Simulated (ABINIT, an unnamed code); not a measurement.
# NaMgF3 (Pm-3m): one start, several treatments of the self-energy, part 2 of 2

How much does the gap of NaMgF3 (Pm-3m) depend on the approximation to the self-energy?

ABINIT 10.8.3.22 (patched build); LDA and many-body steps on it, plane waves. Known limits of the many-body steps: not at the basis limit; coarse k mesh.

So far. Step 5 (G0W0, Engel-Farid plasmon pole): Against G0W0 in ABINIT (2×2×2 mesh, 60 bands, screening to 114.3 eV, Godby-Needs plasmon pole), the gap moves by −0.001 eV. Step 6 (G0W0, von der Linden-Horsch plasmon pole): Against G0W0 in ABINIT (2×2×2 mesh, 60 bands, screening to 114.3 eV, Godby-Needs plasmon pole), the gap moves by +0.182 eV.

## (7) One-shot COHSEX

This step: one-shot COHSEX on LDA, plane waves, norm-conserving pseudopotentials.

The input, run.abi:

```
acell 3*1.0 Angstrom
rprim 
  3.950839000000 0.000000000000 0.000000000000
  0.000000000000 3.950839000000 0.000000000000
  0.000000000000 0.000000000000 3.950839000000
ntypat 3
znucl 11 12 9
natom 5
typat 1 2 3 3 3
xred 
  0.000000000000 0.000000000000 0.000000000000
  0.500000000000 0.500000000000 0.500000000000
  0.500000000000 0.500000000000 0.000000000000
  0.500000000000 0.000000000000 0.500000000000
  0.000000000000 0.500000000000 0.500000000000
pp_dirpath "pseudos"
pseudos "Na.upf, Mg.upf, F.upf"
ecut 38
ngkpt 2 2 2
nshiftk 1
shiftk 0 0 0
kptopt 1
chksymbreak 0
istwfk *1
occopt 1
irdwfk 1
optdriver 4
nband 60
gwcalctyp 7
ecutsigx 38
symsigma 1
nkptgw 2
kptgw 
  0.5000000000 0.5000000000 0.5000000000
  0.0000000000 0.0000000000 0.0000000000
bdgw 
  18 24
  18 22
ecuteps 4.2
irdscr 1
indata_prefix "in"
outdata_prefix "out"
tmpdata_prefix "tmp"
```

Run with:

```console
abinit run.abi > log
```

Numbers of over 12 decimals in the logs are rounded to 6 here.

Log:

```text
.Version 10.8.3.22 of ABINIT. v10.8.2 released Aug 2026.

 Symmetries : space group Pm -3 m (#221); Bravais cP (primitive cubic)
[... echo of the input left out ...]
== DATASET  1 ==================================================================
-   mpi_nproc: 1, omp_nthreads: -1 (-1 if OMP is not activated)

--- !DatasetInfo
iteration_state: {dtset: 1, }
dimensions: {natom: 5, nkpt: 4, mband: 60, nsppol: 1, nspinor: 1, nspden: 1, mpw: 4700, }
cutoff_energies: {ecut:  38.0, pawecutdg:  -1.0, }
[...]
Band     E0 <VxcDFT>   SigX SigC(E0)      Z dSigC/dE  Sig(E)    E-E0       E
[...]
21   4.530 -10.163  -5.208  -3.043   1.000   0.000  -8.250   1.912   6.443
       22  11.776 -12.005  -5.502  -3.676   1.000   0.000  -9.178   2.827  14.603

== END DATASET(S) ==============================================================
================================================================================

 -outvars: echo values of variables after computation  --------
           etotal      0.0000000000E+00
            nband          60
             nkpt           4
          spgroup         221
 [... the other variables as echoed above ...]

 Calculation completed.
```

Numbers from this step:

```yaml
quasiparticle_gap_on_the_points_computed: 11.65 eV
starting_gap_on_the_mesh: 5.650 eV
k_of_the_valence_top: 0.5, 0.5, 0.5
k_of_the_conduction_bottom: 0, 0, 0
least_direct_quasiparticle_gap_on_the_computed_points: 12.16 eV
```

Against G0W0 in ABINIT (2×2×2 mesh, 60 bands, screening to 114.3 eV, Godby-Needs plasmon pole), the gap moves by +1.533 eV.

## (8) One-shot Hartree-Fock

This step: one-shot Hartree-Fock on LDA, plane waves, norm-conserving pseudopotentials.

run.abi, as its differences from that of step 7:

```diff
@@ -27,4 +27,4 @@
 optdriver 4
-nband 60
-gwcalctyp 7
+nband 24
+gwcalctyp 5
 ecutsigx 38
@@ -38,4 +38,4 @@
   18 22
-ecuteps 4.2
-irdscr 1
+ixc_sigma 40
+fftgw 31
 indata_prefix "in"
```

Run with:

```console
abinit run.abi > log
```

Log:

```text
.Version 10.8.3.22 of ABINIT. v10.8.2 released Aug 2026.

 Symmetries : space group Pm -3 m (#221); Bravais cP (primitive cubic)
[... echo of the input left out ...]
== DATASET  1 ==================================================================
-   mpi_nproc: 1, omp_nthreads: -1 (-1 if OMP is not activated)

--- !DatasetInfo
iteration_state: {dtset: 1, }
dimensions: {natom: 5, nkpt: 4, mband: 24, nsppol: 1, nspinor: 1, nspden: 1, mpw: 4700, }
cutoff_energies: {ecut:  38.0, pawecutdg:  -1.0, }
[...]
Band     E0 <VxcDFT>   SigX SigC(E0)      Z dSigC/dE  Sig(E)    E-E0       E
[...]
21   4.530 -10.163  -5.208   0.000   1.000   0.000  -5.208   4.955   9.485
       22  11.776 -12.005  -5.502   0.000   1.000   0.000  -5.502   6.503  18.279

== END DATASET(S) ==============================================================
================================================================================

 -outvars: echo values of variables after computation  --------
           etotal      0.0000000000E+00
            nband          24
             nkpt           4
          spgroup         221
 [... the other variables as echoed above ...]

 Calculation completed.
```

Numbers from this step:

| Quantity | Value |
| --- | --- |
| quasiparticle gap on the points computed | 18.15 eV |
| starting gap on the mesh | 5.650 eV |
| k of the valence top | 0.5, 0.5, 0.5 |
| k of the conduction bottom | 0, 0, 0 |
| least direct quasiparticle gap on the computed points | 18.58 eV |

Against G0W0 in ABINIT (2×2×2 mesh, 60 bands, screening to 114.3 eV, Godby-Needs plasmon pole), the gap moves by +8.034 eV.

## (9) Screening, 2×2×2 mesh, 60 bands, screening to 114.3 eV

This step: RPA screening on LDA, plane waves, norm-conserving pseudopotentials.

run.abi, as its differences from that of step 8:

```diff
@@ -26,16 +26,14 @@
 irdwfk 1
-optdriver 4
-nband 24
-gwcalctyp 5
-ecutsigx 38
-symsigma 1
-nkptgw 2
-kptgw 
-  0.5000000000 0.5000000000 0.5000000000
-  0.0000000000 0.0000000000 0.0000000000
-bdgw 
-  18 24
-  18 22
-ixc_sigma 40
-fftgw 31
+optdriver 3
+nband 60
+ecuteps 4.2
+inclvkb 2
+awtr 1
+symchi 1
+gwcalctyp 2
+nfreqre 16
+freqremax 40 eV
+nfreqim 8
+spmeth 1
+nomegasf 120
 indata_prefix "in"
```

Run with:

```console
abinit run.abi > log
```

Log:

```text
.Version 10.8.3.22 of ABINIT. v10.8.2 released Aug 2026.

 Symmetries : space group Pm -3 m (#221); Bravais cP (primitive cubic)
[... echo of the input left out ...]
== DATASET  1 ==================================================================
-   mpi_nproc: 1, omp_nthreads: -1 (-1 if OMP is not activated)

--- !DatasetInfo
iteration_state: {dtset: 1, }
dimensions: {natom: 5, nkpt: 4, mband: 60, nsppol: 1, nspinor: 1, nspden: 1, mpw: 4700, }
cutoff_energies: {ecut:  38.0, pawecutdg:  -1.0, }
electrons: {nelect:   4.00000000E+01, charge:   0.00000000E+00, occopt:   1.00000000E+00, tsmear:   1.00000000E-02, }

 SCREENING: Calculation of the susceptibility and dielectric matrices

 Based on a program developped by R.W. Godby, V. Olevano, G. Onida, and L. Reining.
 Incorporated in ABINIT by V. Olevano, G.-M. Rignanese, and M. Torrent.
.Using double precision arithmetic ; gwpc =  8

[... cell and pseudopotentials left out ...]
--------------------------------------------------------------------------------

 ==== K-mesh for the wavefunctions ====
 Number of points in the irreducible wedge :     4
[... list of points left out ...]
 Together with 48 symmetry operations and time-reversal symmetry
 yields     8 points in the full Brillouin Zone.

 ==== Q-mesh for the screening function ====
 Number of points in the irreducible wedge :     4
[... list of points left out ...]
 Together with 48 symmetry operations and time-reversal symmetry
 yields     8 points in the full Brillouin Zone.

 setmesh: FFT mesh size selected  =    27x   27x   27
          total number of points  =        19683

 vcoul_init : cutoff-mode = AUXILIARY_FUNCTION
 q-points for optical limit:   1
     1)      0.000010    0.000020    0.000030

- screening: taking advantage of time-reversal symmetry
- Maximum band index for partially occupied states nbvw = 20
- Remaining bands to be divided among processors   nbcw = 40
- Number of bands treated by each node ~40

 Number of electrons calculated from density =   40.0000; Expected =   40.0000
 average of density, n =  0.096116
 r_s =    1.3543
 omega_plasma =   29.9057 [eV]

 calculating chi0 at frequencies [eV] :
  1    0.000000E+00    0.000000E+00
  2    2.666667E+00    0.000000E+00
  3    5.333333E+00    0.000000E+00
[...]
23    0.000000E+00    7.616449E+01
 24    0.000000E+00    1.072404E+02

--------------------------------------------------------------------------------
  q-point number  1        q = ( 0.000000, 0.000000, 0.000000) [r.l.u.]
--------------------------------------------------------------------------------
[... chi0 elements left out ...]
  [... further frequencies ...]

 No. of calculated frequencies >  15, stop printing
 For q-point:  0.000010 0.000020 0.000030
  dielectric constant =   1.9453
  dielectric constant without local fields =   2.0282

  Average fulfillment of the sum rule on Im[epsilon] for q-point    1 :     26.26  [%]
[... wings left out ...]
  q-point number  2        q = ( 0.500000, 0.000000, 0.000000) [r.l.u.]
--------------------------------------------------------------------------------
[... chi0 elements left out ...]
  [... further frequencies ...]

 No. of calculated frequencies >  15, stop printing
  Average fulfillment of the sum rule on Im[epsilon] for q-point    2 :     33.29  [%]

 [... 2 further q-points ...]
```

This step gave:

```yaml
eps_infinity_with_local_fields_on_this_mesh_along_the_program_s_q_direction: 1.945
the_same_without_local_fields: 2.028
plasma_frequency: 29.91 eV
plane_waves_in_the_screening_matrix: 171
```

## (10) G0W0, contour deformation

This step: G0W0 on LDA, plane waves, norm-conserving pseudopotentials.

run.abi, as its differences from that of step 9:

```diff
@@ -26,14 +26,16 @@
 irdwfk 1
-optdriver 3
+optdriver 4
 nband 60
+gwcalctyp 2
+ecutsigx 38
+symsigma 1
+nkptgw 2
+kptgw 
+  0.5000000000 0.5000000000 0.5000000000
+  0.0000000000 0.0000000000 0.0000000000
+bdgw 
+  18 24
+  18 22
 ecuteps 4.2
-inclvkb 2
-awtr 1
-symchi 1
-gwcalctyp 2
-nfreqre 16
-freqremax 40 eV
-nfreqim 8
-spmeth 1
-nomegasf 120
+irdscr 1
 indata_prefix "in"
```

Run with:

```console
abinit run.abi > log
```

Log:

```text
.Version 10.8.3.22 of ABINIT. v10.8.2 released Aug 2026.

 Symmetries : space group Pm -3 m (#221); Bravais cP (primitive cubic)
[... echo of the input left out ...]
== DATASET  1 ==================================================================
-   mpi_nproc: 1, omp_nthreads: -1 (-1 if OMP is not activated)

--- !DatasetInfo
iteration_state: {dtset: 1, }
dimensions: {natom: 5, nkpt: 4, mband: 60, nsppol: 1, nspinor: 1, nspden: 1, mpw: 4700, }
cutoff_energies: {ecut:  38.0, pawecutdg:  -1.0, }
[...]
Band     E0 <VxcDFT>   SigX SigC(E0)      Z dSigC/dE  Sig(E)    E-E0       E
[...]
22  11.776 -12.005  -5.502  -2.803   0.888  -0.126  -8.720   3.285  15.061
       22   0.000   0.000   0.000  -0.000   0.000   0.000  -0.000  -0.000  -0.000

== END DATASET(S) ==============================================================
================================================================================

 -outvars: echo values of variables after computation  --------
           etotal      0.0000000000E+00
            nband          60
             nkpt           4
          spgroup         221
 [... the other variables as echoed above ...]

 Calculation completed.
```

This step gave:

| Quantity | Value |
| --- | --- |
| G0W0 gap on the points computed | 10.10 eV |
| starting gap on the mesh | 5.650 eV |
| k of the valence top | 0.5, 0.5, 0.5 |
| k of the conduction bottom | 0, 0, 0 |
| least direct G0W0 gap on the computed points | 10.60 eV |

Against G0W0 in ABINIT (2×2×2 mesh, 60 bands, screening to 114.3 eV, Godby-Needs plasmon pole), the gap moves by −0.017 eV.

## (11) The runs together

| run | mesh | bands | screening cutoff (eV) | DFT gap (eV) | gap on the mesh (eV) | direct (eV) | ε∞ used |
| --- | --- | --- | --- | --- | --- | --- | --- |
| G0W0, Godby-Needs plasmon pole | 2×2×2 | 60 | 114.3 | 5.650 | 10.120 | 10.616 | 1.94 |
| G0W0, Engel-Farid plasmon pole | 2×2×2 | 60 | 114.3 | 5.650 | 10.119 | 10.621 | 1.94 |
| G0W0, von der Linden-Horsch plasmon pole | 2×2×2 | 60 | 114.3 | 5.650 | 10.302 | 10.812 | 1.94 |
| one-shot COHSEX | 2×2×2 | 60 | 114.3 | 5.650 | 11.653 | 12.157 | 1.94 |
| one-shot Hartree-Fock | 2×2×2 | - | - | 5.650 | 18.154 | 18.578 | - |
| G0W0, contour deformation | 2×2×2 | 60 | 114.3 | 5.650 | 10.103 | 10.595 | 1.95 |

## (12) What came out

```
G0W0, Godby-Needs plasmon pole           : 10.120 eV
G0W0, Engel-Farid plasmon pole           : 10.119 eV
G0W0, von der Linden-Horsch plasmon pole : 10.302 eV
one-shot COHSEX                          : 11.653 eV
one-shot Hartree-Fock                    : 18.154 eV
G0W0, contour deformation                : 10.103 eV
known limits                             : not at the basis limit; coarse k mesh
```

What this shows: G0W0, Engel-Farid plasmon pole: no change against G0W0, Godby-Needs plasmon pole. G0W0, von der Linden-Horsch plasmon pole: +0.182 eV against G0W0, Godby-Needs plasmon pole. One-shot COHSEX: +1.533 eV against G0W0, Godby-Needs plasmon pole. One-shot Hartree-Fock: +8.034 eV against G0W0, Godby-Needs plasmon pole. G0W0, contour deformation: −0.017 eV against G0W0, Godby-Needs plasmon pole. Bare exchange alone opens the gap to 18.15 eV; against G0W0, correlation takes back 8.03 eV. Static COHSEX lies above G0W0: it lacks the factor Z and overstates the Coulomb hole of the filled states. Bands and cutoff are finite, so the gap is not at the basis limit. The miss can reach some tenths of an eV and take either sign; the mesh is an error of its own. In the G0W0 runs levels were corrected at 2 k points alone, so a gap called «on the mesh» is the least over those, and an edge elsewhere would be missed. The 2×2×2 mesh is coarse for this cell, which bears on the long-range parts of exchange and screening. This is the ideal cubic cell; many perovskites, halides above all, are cubic only on average, and local tilts or off-centring can widen the gap.

[Paths, hosts, dates, memory and timing lines, banners, echoed tables and standing remarks are left out of the program output.]

[Logs are printed without paths, hosts, clocks, repeated set-up lines and the standing remarks that a program may print on its own settings, such as how far it seeks lower states.]

[Runs of the session that timed out or met a known fault of the program may be left out.]

[Hosts, paths, dates, database ids (printed as entryN), source tags and the programs' standing remarks are cut or masked in the printed files.]

[G0W0 gaps are taken among the corrected bands and points alone; a level outside them can change the order at an edge.]

[Where the unnamed code stands beside ABINIT at settings called matched, ABINIT's density can come from a denser mesh and the files from another edition; pairs whose starting gaps differed by over 0.03 eV were left out, so agreement reads better than it is.]
